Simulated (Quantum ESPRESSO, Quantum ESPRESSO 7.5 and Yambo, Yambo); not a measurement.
## Quasiparticle gap of ZrS2 (P-3m1) in Yambo

Wanted: ground state, empty states, screening and self-energy for ZrS2 (P-3m1).

Calculated with Quantum ESPRESSO 7.5 and Yambo 5.3.0; PBE and many-body steps on it, plane waves.

**The experiments to reproduce.**

- Gap 1.68 eV: fundamental indirect gap, quoted from earlier experiment; bulk crystal (quoted in “Stress-Tuned Optical Transitions in Layered 1T-MX2 (M= Hf, Zr, Sn; X= S, Se) Crystals”, 2022, arxiv:2210.12074).

## (1) Set-up

The structure is trigonal, space group P-3m1 (No. 164). Conventional cell: a = 3.691 Å, b = 3.691 Å, c = 6.041 Å, α = 90.00°, β = 90.00°, γ = 120.00°. Zr has 6 S at 2.57 Å nearest. Nearest to S lie 3 Zr at 2.57 Å. Farther neighbours and most contacts between anions are not listed.

The cell and positions are those that the Materials Project relaxed with its own functionals (PBE, PBE+U or r2SCAN), kept fixed.

## (2) Ground state

This step: Quantum ESPRESSO 7.5; DFT, PBE, plane waves, norm-conserving pseudopotentials.

The ground-state density comes first.

pw.in reads:

```
&control
  calculation = 'scf'
  prefix = 'x'
  outdir = 'o'
  pseudo_dir = 'pseudo'
/
&system
  ibrav = 0
  nat = 3
  ntyp = 2
  ecutwfc = 58.0
  nbnd = 17
  force_symmorphic = .true.
/
&electrons
  conv_thr = 1e-10
  electron_maxstep = 80
  mixing_beta = 0.5
/
ATOMIC_SPECIES
  Zr 91.224 Zr.upf
  S 32.06 S.upf
CELL_PARAMETERS angstrom
  3.6913825498 0.0000000000 0.0000000000
  -1.8456912749 3.1968310632 0.0000000000
  0.0000000000 0.0000000000 6.0410770100
ATOMIC_POSITIONS crystal
  Zr 0.0000000000 0.0000000000 0.0000000000
  S 0.6666666667 0.3333333333 0.7620900300
  S 0.3333333333 0.6666666667 0.2379099700
K_POINTS automatic
  6 6 4 0 0 0
```

Launch:

```sh
OMP_NUM_THREADS=1 mpirun -n 4 pw.x -nk 4 -in pw.in > pw.out
```

Log:

```text
Program PWSCF v.7.5 starts

     This program is part of the open-source Quantum ESPRESSO suite
     for quantum simulation of materials; please cite
         "P. Giannozzi et al., J. Phys.:Condens. Matter 21 395502 (2009);
         "P. Giannozzi et al., J. Phys.:Condens. Matter 29 465901 (2017);
         "P. Giannozzi et al., J. Chem. Phys. 152 154105 (2020);
     in publications or presentations arising from this work. More details at
     Message from routine setup:
     using ibrav=0 with symmetry is DISCOURAGED, use correct ibrav instead

     G-vector sticks info

     bravais-lattice index     =            0
     lattice parameter (alat)  =       6.9757  a.u.
     unit-cell volume          =     481.0827 (a.u.)^3
     number of atoms/cell      =            3
     number of atomic types    =            2
     number of electrons       =        24.00
     number of Kohn-Sham states=           17
     kinetic-energy cutoff     =      58.0000  Ry
     charge density cutoff     =     232.0000  Ry
     scf convergence threshold =      1.0E-10
     mixing beta               =       0.5000
     number of iterations used =            8  plain     mixing
     Exchange-correlation= PBE
                           (   1   4   3   4   0   0   0)

     celldm(1)=   6.975702  celldm(2)=   0.000000  celldm(3)=   0.000000
     celldm(4)=   0.000000  celldm(5)=   0.000000  celldm(6)=   0.000000

     crystal axes: (cart. coord. in units of alat)
               a(1) = (   1.000000   0.000000   0.000000 )
               a(2) = (  -0.500000   0.866025   0.000000 )
               a(3) = (   0.000000   0.000000   1.636535 )

     reciprocal axes: (cart. coord. in units 2 pi/alat)
               b(1) = (  1.000000  0.577350 -0.000000 )
               b(2) = (  0.000000  1.154701  0.000000 )
               b(3) = (  0.000000 -0.000000  0.611047 )
     Pseudo is Norm-conserving + core correction, Zval = 12.0
     Generated using ONCVPSP code by D. R. Hamann
     Using radial grid of 1622 points,  6 beta functions with:
     Pseudo is Norm-conserving + core correction, Zval =  6.0
     Generated using ONCVPSP code by D. R. Hamann
     Using radial grid of 1146 points,  6 beta functions with:
     Zr               12.00    91.22400     Zr( 1.00)
     S                 6.00    32.06000     S ( 1.00)

     12 Sym. Ops., with inversion, found

   Cartesian axes

     site n.     atom                  positions (alat units)
         1        Zr     tau(   1) = (   0.0000000   0.0000000   0.0000000  )
         2        S      tau(   2) = (   0.5000000   0.2886751   1.2471871  )
         3        S      tau(   3) = (  -0.0000000   0.5773503   0.3893480  )

     number of k points=    24
                       cart. coord. in units 2pi/alat
        k(    1) = (   0.0000000   0.0000000   0.0000000), wk =   0.0138889
        k(    2) = (   0.0000000   0.0000000   0.1527618), wk =   0.0277778
        k(    3) = (   0.0000000   0.0000000  -0.3055235), wk =   0.0138889
        k(    4) = (   0.0000000   0.1924501   0.0000000), wk =   0.0833333
        k(    5) = (   0.0000000   0.1924501   0.1527618), wk =   0.0833333
        k(    6) = (   0.0000000   0.1924501  -0.3055235), wk =   0.0833333
        k(    7) = (   0.0000000   0.3849002   0.0000000), wk =   0.0833333
        k(    8) = (   0.0000000   0.3849002   0.1527618), wk =   0.0833333
        k(    9) = (   0.0000000   0.3849002  -0.3055235), wk =   0.0833333
        k(   10) = (   0.0000000  -0.5773503   0.0000000), wk =   0.0416667
     [... 12 further rows ...]
        k(   23) = (   0.0000000   0.3849002  -0.1527618), wk =   0.0833333
        k(   24) = (  -0.1666667   0.4811252  -0.1527618), wk =   0.1666667

     Dense  grid:    28651 G-vectors     FFT dimensions: (  36,  36,  60)

     Initial potential from superposition of free atoms

     starting charge      23.9976, renormalised to      24.0000
     Starting wfcs are   18 randomized atomic wfcs

     per-process dynamical memory:    30.2 Mb

     Self-consistent Calculation

     iteration #  1     ecut=    58.00 Ry     beta= 0.50

     Threshold (ethr) on eigenvalues was too large:
     Diagonalizing with lowered threshold

     total energy              =    -145.67525709 Ry
     estimated scf accuracy    <       0.20901673 Ry

     iteration #  2     ecut=    58.00 Ry     beta= 0.50

     total energy              =    -145.70442290 Ry
     estimated scf accuracy    <       0.09304371 Ry

     iteration #  3     ecut=    58.00 Ry     beta= 0.50

     total energy              =    -145.72834994 Ry
     estimated scf accuracy    <       0.01932147 Ry

     iteration #  4     ecut=    58.00 Ry     beta= 0.50

     total energy              =    -145.73063866 Ry
     estimated scf accuracy    <       0.00108359 Ry

     iteration #  5     ecut=    58.00 Ry     beta= 0.50

     total energy              =    -145.73077656 Ry
     estimated scf accuracy    <       0.00033441 Ry

     iteration #  6     ecut=    58.00 Ry     beta= 0.50

     total energy              =    -145.73081999 Ry
     estimated scf accuracy    <       0.00000647 Ry

     iteration #  7     ecut=    58.00 Ry     beta= 0.50

     total energy              =    -145.73082376 Ry
     estimated scf accuracy    <       0.00000258 Ry

     iteration #  8     ecut=    58.00 Ry     beta= 0.50

     total energy              =    -145.73082390 Ry
     estimated scf accuracy    <       0.00000053 Ry

     iteration #  9     ecut=    58.00 Ry     beta= 0.50

     total energy              =    -145.73082399 Ry
     estimated scf accuracy    <       0.00000001 Ry

     iteration # 10     ecut=    58.00 Ry     beta= 0.50

     total energy              =    -145.73082399 Ry
     estimated scf accuracy    <          5.0E-09 Ry

     iteration # 11     ecut=    58.00 Ry     beta= 0.50

     total energy              =    -145.73082399 Ry
     estimated scf accuracy    <          3.1E-10 Ry

     iteration # 12     ecut=    58.00 Ry     beta= 0.50

     total energy              =    -145.73082399 Ry
     estimated scf accuracy    <          1.6E-10 Ry

     iteration # 13     ecut=    58.00 Ry     beta= 0.50

     End of self-consistent calculation

          k = 0.0000 0.0000 0.0000 (  3633 PWs)   bands (ev):

   -42.5191 -20.5768 -20.4289 -20.4289  -6.0855  -4.6907   2.2840   3.7141
     3.7141   6.3994   6.3994   6.4410   8.0688   8.0688   8.9109  11.4832
    11.4833

          k = 0.0000 0.0000 0.1528 (  3598 PWs)   bands (ev):

   -42.5191 -20.5769 -20.4288 -20.4288  -6.0028  -4.8235   2.6438   3.7276
     3.7276   5.7143   6.3504   6.3504   8.0561   8.0561   9.1164  11.6219
    11.6219

          k = 0.0000 0.0000-0.3055 (  3616 PWs)   bands (ev):

   -42.5191 -20.5773 -20.4288 -20.4288  -5.8994  -4.9753   3.1707   3.7414
     3.7414   4.9202   6.3023   6.3023   8.0432   8.0432   9.2256  11.7687
    11.7687

          k = 0.0000 0.1925 0.0000 (  3585 PWs)   bands (ev):

     [... further k-points ...]

     highest occupied, lowest unoccupied level (ev):     6.4410    7.5104

!    total energy              =    -145.73082399 Ry
     estimated scf accuracy    <          7.3E-13 Ry

     The total energy is the sum of the following terms:
     one-electron contribution =     -55.21019482 Ry
     hartree contribution      =      35.42546201 Ry
     xc contribution           =     -32.72898944 Ry
     ewald contribution        =     -93.21710175 Ry

     convergence has been achieved in  13 iterations

     XML data file, charge density, pseudopotentials, collected wavefunctions

=------------------------------------------------------------------------------=
   JOB DONE.
=------------------------------------------------------------------------------=
```

Wall time 6.2 s (4 MPI ranks of AMD EPYC 7R43, shared host); peak memory 0.29 GiB.

Numbers from this step:

- total energy: -1982.7689 eV
- gap: 1.069 eV
- k of the valence top: 0, 0, 0
- k of the conduction bottom: 0, -0.5, -0.5
- least direct gap: 1.628 eV

The gap is indirect, with the least direct gap 0.56 eV higher.

## (3) Bands along the symmetry lines

The cheap functional maps the bands first; the places of the edges decide which points the dearer methods must see.

pw.in reads:

```
&control
  calculation = 'bands'
  prefix = 'x'
  outdir = 'o'
  pseudo_dir = 'pseudo'
/
&system
  ibrav = 0
  nat = 3
  ntyp = 2
  ecutwfc = 58.0
  nbnd = 18
  force_symmorphic = .true.
/
&electrons
  conv_thr = 1e-9
  electron_maxstep = 80
  diago_full_acc = .true.
  diago_thr_init = 5e-6
/
ATOMIC_SPECIES
  Zr 91.224 Zr.upf
  S 32.06 S.upf
CELL_PARAMETERS angstrom
  3.6913825498 0.0000000000 0.0000000000
  -1.8456912749 3.1968310632 0.0000000000
  0.0000000000 0.0000000000 6.0410770100
ATOMIC_POSITIONS crystal
  Zr 0.0000000000 0.0000000000 0.0000000000
  S 0.6666666667 0.3333333333 0.7620900300
  S 0.3333333333 0.6666666667 0.2379099700
K_POINTS crystal
  75
  0.00000000 0.00000000 0.00000000 1
  0.06250000 0.00000000 0.00000000 1
  0.12500000 0.00000000 0.00000000 1
  0.18750000 0.00000000 0.00000000 1
  0.25000000 0.00000000 0.00000000 1
  0.31250000 0.00000000 0.00000000 1
  0.37500000 0.00000000 0.00000000 1
  0.43750000 0.00000000 0.00000000 1
  0.50000000 0.00000000 0.00000000 1
  0.47916667 0.04166667 0.00000000 1
  0.45833333 0.08333333 0.00000000 1
  0.43750000 0.12500000 0.00000000 1
  0.41666666 0.16666666 0.00000000 1
  0.39583333 0.20833333 0.00000000 1
  0.37500000 0.25000000 0.00000000 1
  0.35416666 0.29166666 0.00000000 1
  0.33333333 0.33333333 0.00000000 1
  0.29166666 0.29166666 0.00000000 1
  0.25000000 0.25000000 0.00000000 1
  0.20833333 0.20833333 0.00000000 1
  0.16666666 0.16666666 0.00000000 1
  0.12500000 0.12500000 0.00000000 1
  0.08333333 0.08333333 0.00000000 1
  0.04166667 0.04166667 0.00000000 1
  0.00000000 0.00000000 0.00000000 1
  0.00000000 0.00000000 0.06250000 1
  0.00000000 0.00000000 0.12500000 1
  0.00000000 0.00000000 0.18750000 1
  0.00000000 0.00000000 0.25000000 1
  0.00000000 0.00000000 0.31250000 1
  0.00000000 0.00000000 0.37500000 1
  0.00000000 0.00000000 0.43750000 1
  0.00000000 0.00000000 0.50000000 1
  0.06250000 0.00000000 0.50000000 1
  0.12500000 0.00000000 0.50000000 1
  0.18750000 0.00000000 0.50000000 1
  0.25000000 0.00000000 0.50000000 1
  0.31250000 0.00000000 0.50000000 1
  0.37500000 0.00000000 0.50000000 1
  0.43750000 0.00000000 0.50000000 1
  0.50000000 0.00000000 0.50000000 1
  0.47916667 0.04166667 0.50000000 1
  0.45833333 0.08333333 0.50000000 1
  0.43750000 0.12500000 0.50000000 1
  0.41666666 0.16666666 0.50000000 1
  0.39583333 0.20833333 0.50000000 1
  0.37500000 0.25000000 0.50000000 1
  0.35416666 0.29166666 0.50000000 1
  0.33333333 0.33333333 0.50000000 1
  0.29166666 0.29166666 0.50000000 1
  0.25000000 0.25000000 0.50000000 1
  0.20833333 0.20833333 0.50000000 1
  0.16666666 0.16666666 0.50000000 1
  0.12500000 0.12500000 0.50000000 1
  0.08333333 0.08333333 0.50000000 1
  0.04166667 0.04166667 0.50000000 1
  0.00000000 0.00000000 0.50000000 1
  0.50000000 0.00000000 0.50000000 1
  0.50000000 0.00000000 0.43750000 1
  0.50000000 0.00000000 0.37500000 1
  0.50000000 0.00000000 0.31250000 1
  0.50000000 0.00000000 0.25000000 1
  0.50000000 0.00000000 0.18750000 1
  0.50000000 0.00000000 0.12500000 1
  0.50000000 0.00000000 0.06250000 1
  0.50000000 -0.00000000 0.00000000 1
  0.33333333 0.33333333 0.50000000 1
  0.33333333 0.33333333 0.43750000 1
  0.33333333 0.33333333 0.37500000 1
  0.33333333 0.33333333 0.31250000 1
  0.33333333 0.33333333 0.25000000 1
  0.33333333 0.33333333 0.18750000 1
  0.33333333 0.33333333 0.12500000 1
  0.33333333 0.33333333 0.06250000 1
  0.33333333 0.33333333 0.00000000 1
```

Log:

```text
[banner, memory and clock lines left out]
Program PWSCF v.7.5 starts

     Atomic positions and unit cell read from directory:
     o/x.save/

     Message from routine setup:
     using ibrav=0 with symmetry is DISCOURAGED, use correct ibrav instead

     G-vector sticks info

     bravais-lattice index     =            0
     lattice parameter (alat)  =       6.9757  a.u.
     unit-cell volume          =     481.0827 (a.u.)^3
     number of atoms/cell      =            3
     number of atomic types    =            2
     number of electrons       =        24.00
     number of Kohn-Sham states=           18
     kinetic-energy cutoff     =      58.0000  Ry
     charge density cutoff     =     232.0000  Ry
     Exchange-correlation= PBE
                           (   1   4   3   4   0   0   0)

     celldm(1)=   6.975702  celldm(2)=   0.000000  celldm(3)=   0.000000
     celldm(4)=   0.000000  celldm(5)=   0.000000  celldm(6)=   0.000000

     crystal axes: (cart. coord. in units of alat)
               a(1) = (   1.000000   0.000000   0.000000 )
               a(2) = (  -0.500000   0.866025   0.000000 )
               a(3) = (   0.000000   0.000000   1.636535 )

     reciprocal axes: (cart. coord. in units 2 pi/alat)
               b(1) = (  1.000000  0.577350 -0.000000 )
               b(2) = (  0.000000  1.154701  0.000000 )
               b(3) = (  0.000000 -0.000000  0.611047 )
     Pseudo is Norm-conserving + core correction, Zval = 12.0
     Generated using ONCVPSP code by D. R. Hamann
     Using radial grid of 1622 points,  6 beta functions with:
     Pseudo is Norm-conserving + core correction, Zval =  6.0
     Generated using ONCVPSP code by D. R. Hamann
     Using radial grid of 1146 points,  6 beta functions with:
     Zr               12.00    91.22400     Zr( 1.00)
     S                 6.00    32.06000     S ( 1.00)

     12 Sym. Ops., with inversion, found

   Cartesian axes

     site n.     atom                  positions (alat units)
         1        Zr     tau(   1) = (   0.0000000   0.0000000   0.0000000  )
         2        S      tau(   2) = (   0.5000000   0.2886751   1.2471871  )
         3        S      tau(   3) = (  -0.0000000   0.5773503   0.3893480  )

     number of k points=    75
                       cart. coord. in units 2pi/alat
        k(    1) = (   0.0000000   0.0000000   0.0000000), wk =   0.0266667
        k(    2) = (   0.0625000   0.0360844   0.0000000), wk =   0.0266667
        k(    3) = (   0.1250000   0.0721688   0.0000000), wk =   0.0266667
[...]
[... 63 further rows ...]
        k(   74) = (   0.3333333   0.5773503   0.0381904), wk =   0.0266667
        k(   75) = (   0.3333333   0.5773503   0.0000000), wk =   0.0266667

     Dense  grid:    28651 G-vectors     FFT dimensions: (  36,  36,  60)

     The potential is recalculated from file :
     o/x.save/charge-density

     Starting wfcs are   18 randomized atomic wfcs

     Band Structure Calculation

     End of band structure calculation

          k = 0.0000 0.0000 0.0000 (  3633 PWs)   bands (ev):

   -42.5191 -20.5768 -20.4289 -20.4289  -6.0855  -4.6907   2.2840   3.7141
     3.7141   6.3994   6.3994   6.4410   8.0688   8.0688   8.9109  11.4832
    11.4832  12.2539

          k = 0.0625 0.0361 0.0000 (  3615 PWs)   bands (ev):

   -42.5184 -20.5747 -20.4383 -20.4309  -6.0457  -4.7010   2.3372   3.6700
[...]
11.4636  12.4344

          k = 0.1250 0.0722 0.0000 (  3585 PWs)   bands (ev):

[...]
11.4327  12.9104

[...]
k = 0.3333 0.5774 0.0382 (  3576 PWs)   bands (ev):

[...]
11.4981  14.3450

          k = 0.3333 0.5774 0.0000 (  3576 PWs)   bands (ev):

   -42.4995 -20.5972 -20.5972 -20.5164  -4.8498  -4.8498   3.1773   3.2247
     3.2247   4.5111   4.5111   5.0699   8.6787   9.6648   9.6648  11.4796
    11.4796  14.3281

     XML data file, pseudopotentials, collected wavefunctions
```

The job ended after 5.4 s (4 MPI ranks; peak memory 0.26 GiB; 20 s of CPU time).

Numbers from this step:

```yaml
gap: 1.023 eV
k_of_the_valence_top: 0.125, 0, 0
k_of_the_conduction_bottom: 0.5, 0, 0.5
least_direct_gap: 1.628 eV
```

The gap is 1.023 eV, −0.046 eV from the run before at this level.

The electronic bands at the labelled points (eV, zero at the top of the highest filled band):

| point | band 9 | band 10 | band 11 | band 12 | band 13 | band 14 | band 15 | band 16 |
| --- | --- | --- | --- | --- | --- | --- | --- | --- |
| Γ | -2.77 | -0.09 | -0.09 | -0.05 | 1.58 | 1.58 | 2.42 | 5.00 |
| halfway | -2.49 | -2.42 | -0.98 | -0.36 | 1.49 | 2.70 | 3.02 | 4.84 |
| M | -2.45 | -2.35 | -1.65 | -1.17 | 1.19 | 3.23 | 3.49 | 5.67 |
| halfway | -2.28 | -2.11 | -2.02 | -1.46 | 1.86 | 3.17 | 3.26 | 5.02 |
| K | -3.26 | -1.98 | -1.98 | -1.42 | 2.19 | 3.18 | 3.18 | 4.99 |
| halfway | -2.88 | -2.19 | -1.59 | -0.46 | 1.93 | 2.45 | 3.32 | 4.43 |
| Γ | -2.77 | -0.09 | -0.09 | -0.05 | 1.58 | 1.58 | 2.42 | 5.00 |
| halfway | -2.76 | -0.77 | -0.14 | -0.14 | 1.57 | 1.57 | 2.63 | 5.13 |
| A | -2.75 | -1.57 | -0.18 | -0.18 | 1.56 | 1.56 | 2.74 | 5.28 |
| halfway | -2.51 | -2.06 | -0.97 | -0.66 | 1.41 | 2.74 | 3.30 | 4.44 |
| L | -2.56 | -2.20 | -0.97 | -0.79 | 1.02 | 3.23 | 3.49 | 5.29 |
| halfway | -2.30 | -2.24 | -1.72 | -1.08 | 1.65 | 3.18 | 3.21 | 4.97 |
| H | -3.04 | -1.85 | -1.75 | -1.75 | 2.29 | 2.93 | 2.93 | 5.50 |
| halfway | -2.48 | -1.84 | -1.63 | -0.64 | 2.09 | 2.18 | 3.47 | 4.65 |
| A | -2.75 | -1.57 | -0.18 | -0.18 | 1.56 | 1.56 | 2.74 | 5.28 |
| jump to L | -2.56 | -2.20 | -0.97 | -0.79 | 1.02 | 3.23 | 3.49 | 5.29 |
| halfway | -2.51 | -2.23 | -1.20 | -1.07 | 1.12 | 3.23 | 3.49 | 5.47 |
| M | -2.45 | -2.35 | -1.65 | -1.17 | 1.19 | 3.23 | 3.49 | 5.67 |
| jump to H | -3.04 | -1.85 | -1.75 | -1.75 | 2.29 | 2.93 | 2.93 | 5.50 |
| halfway | -3.19 | -1.86 | -1.86 | -1.62 | 2.24 | 3.05 | 3.05 | 5.24 |
| K | -3.26 | -1.98 | -1.98 | -1.42 | 2.19 | 3.18 | 3.18 | 4.99 |

(Part 1 of 3 ends here.)

[Paths, hosts, dates, memory and timing lines, banners, echoed tables and standing remarks are left out of the program output.]

[Logs are printed without paths, hosts, clocks, repeated set-up lines and the standing remarks that a program may print on its own settings, such as how far it seeks lower states.]

[Runs of the session that timed out or met a known fault of the program may be left out.]

[Hosts, paths, dates, database ids (printed as entryN), source tags and the programs' standing remarks are cut or masked in the printed files.]
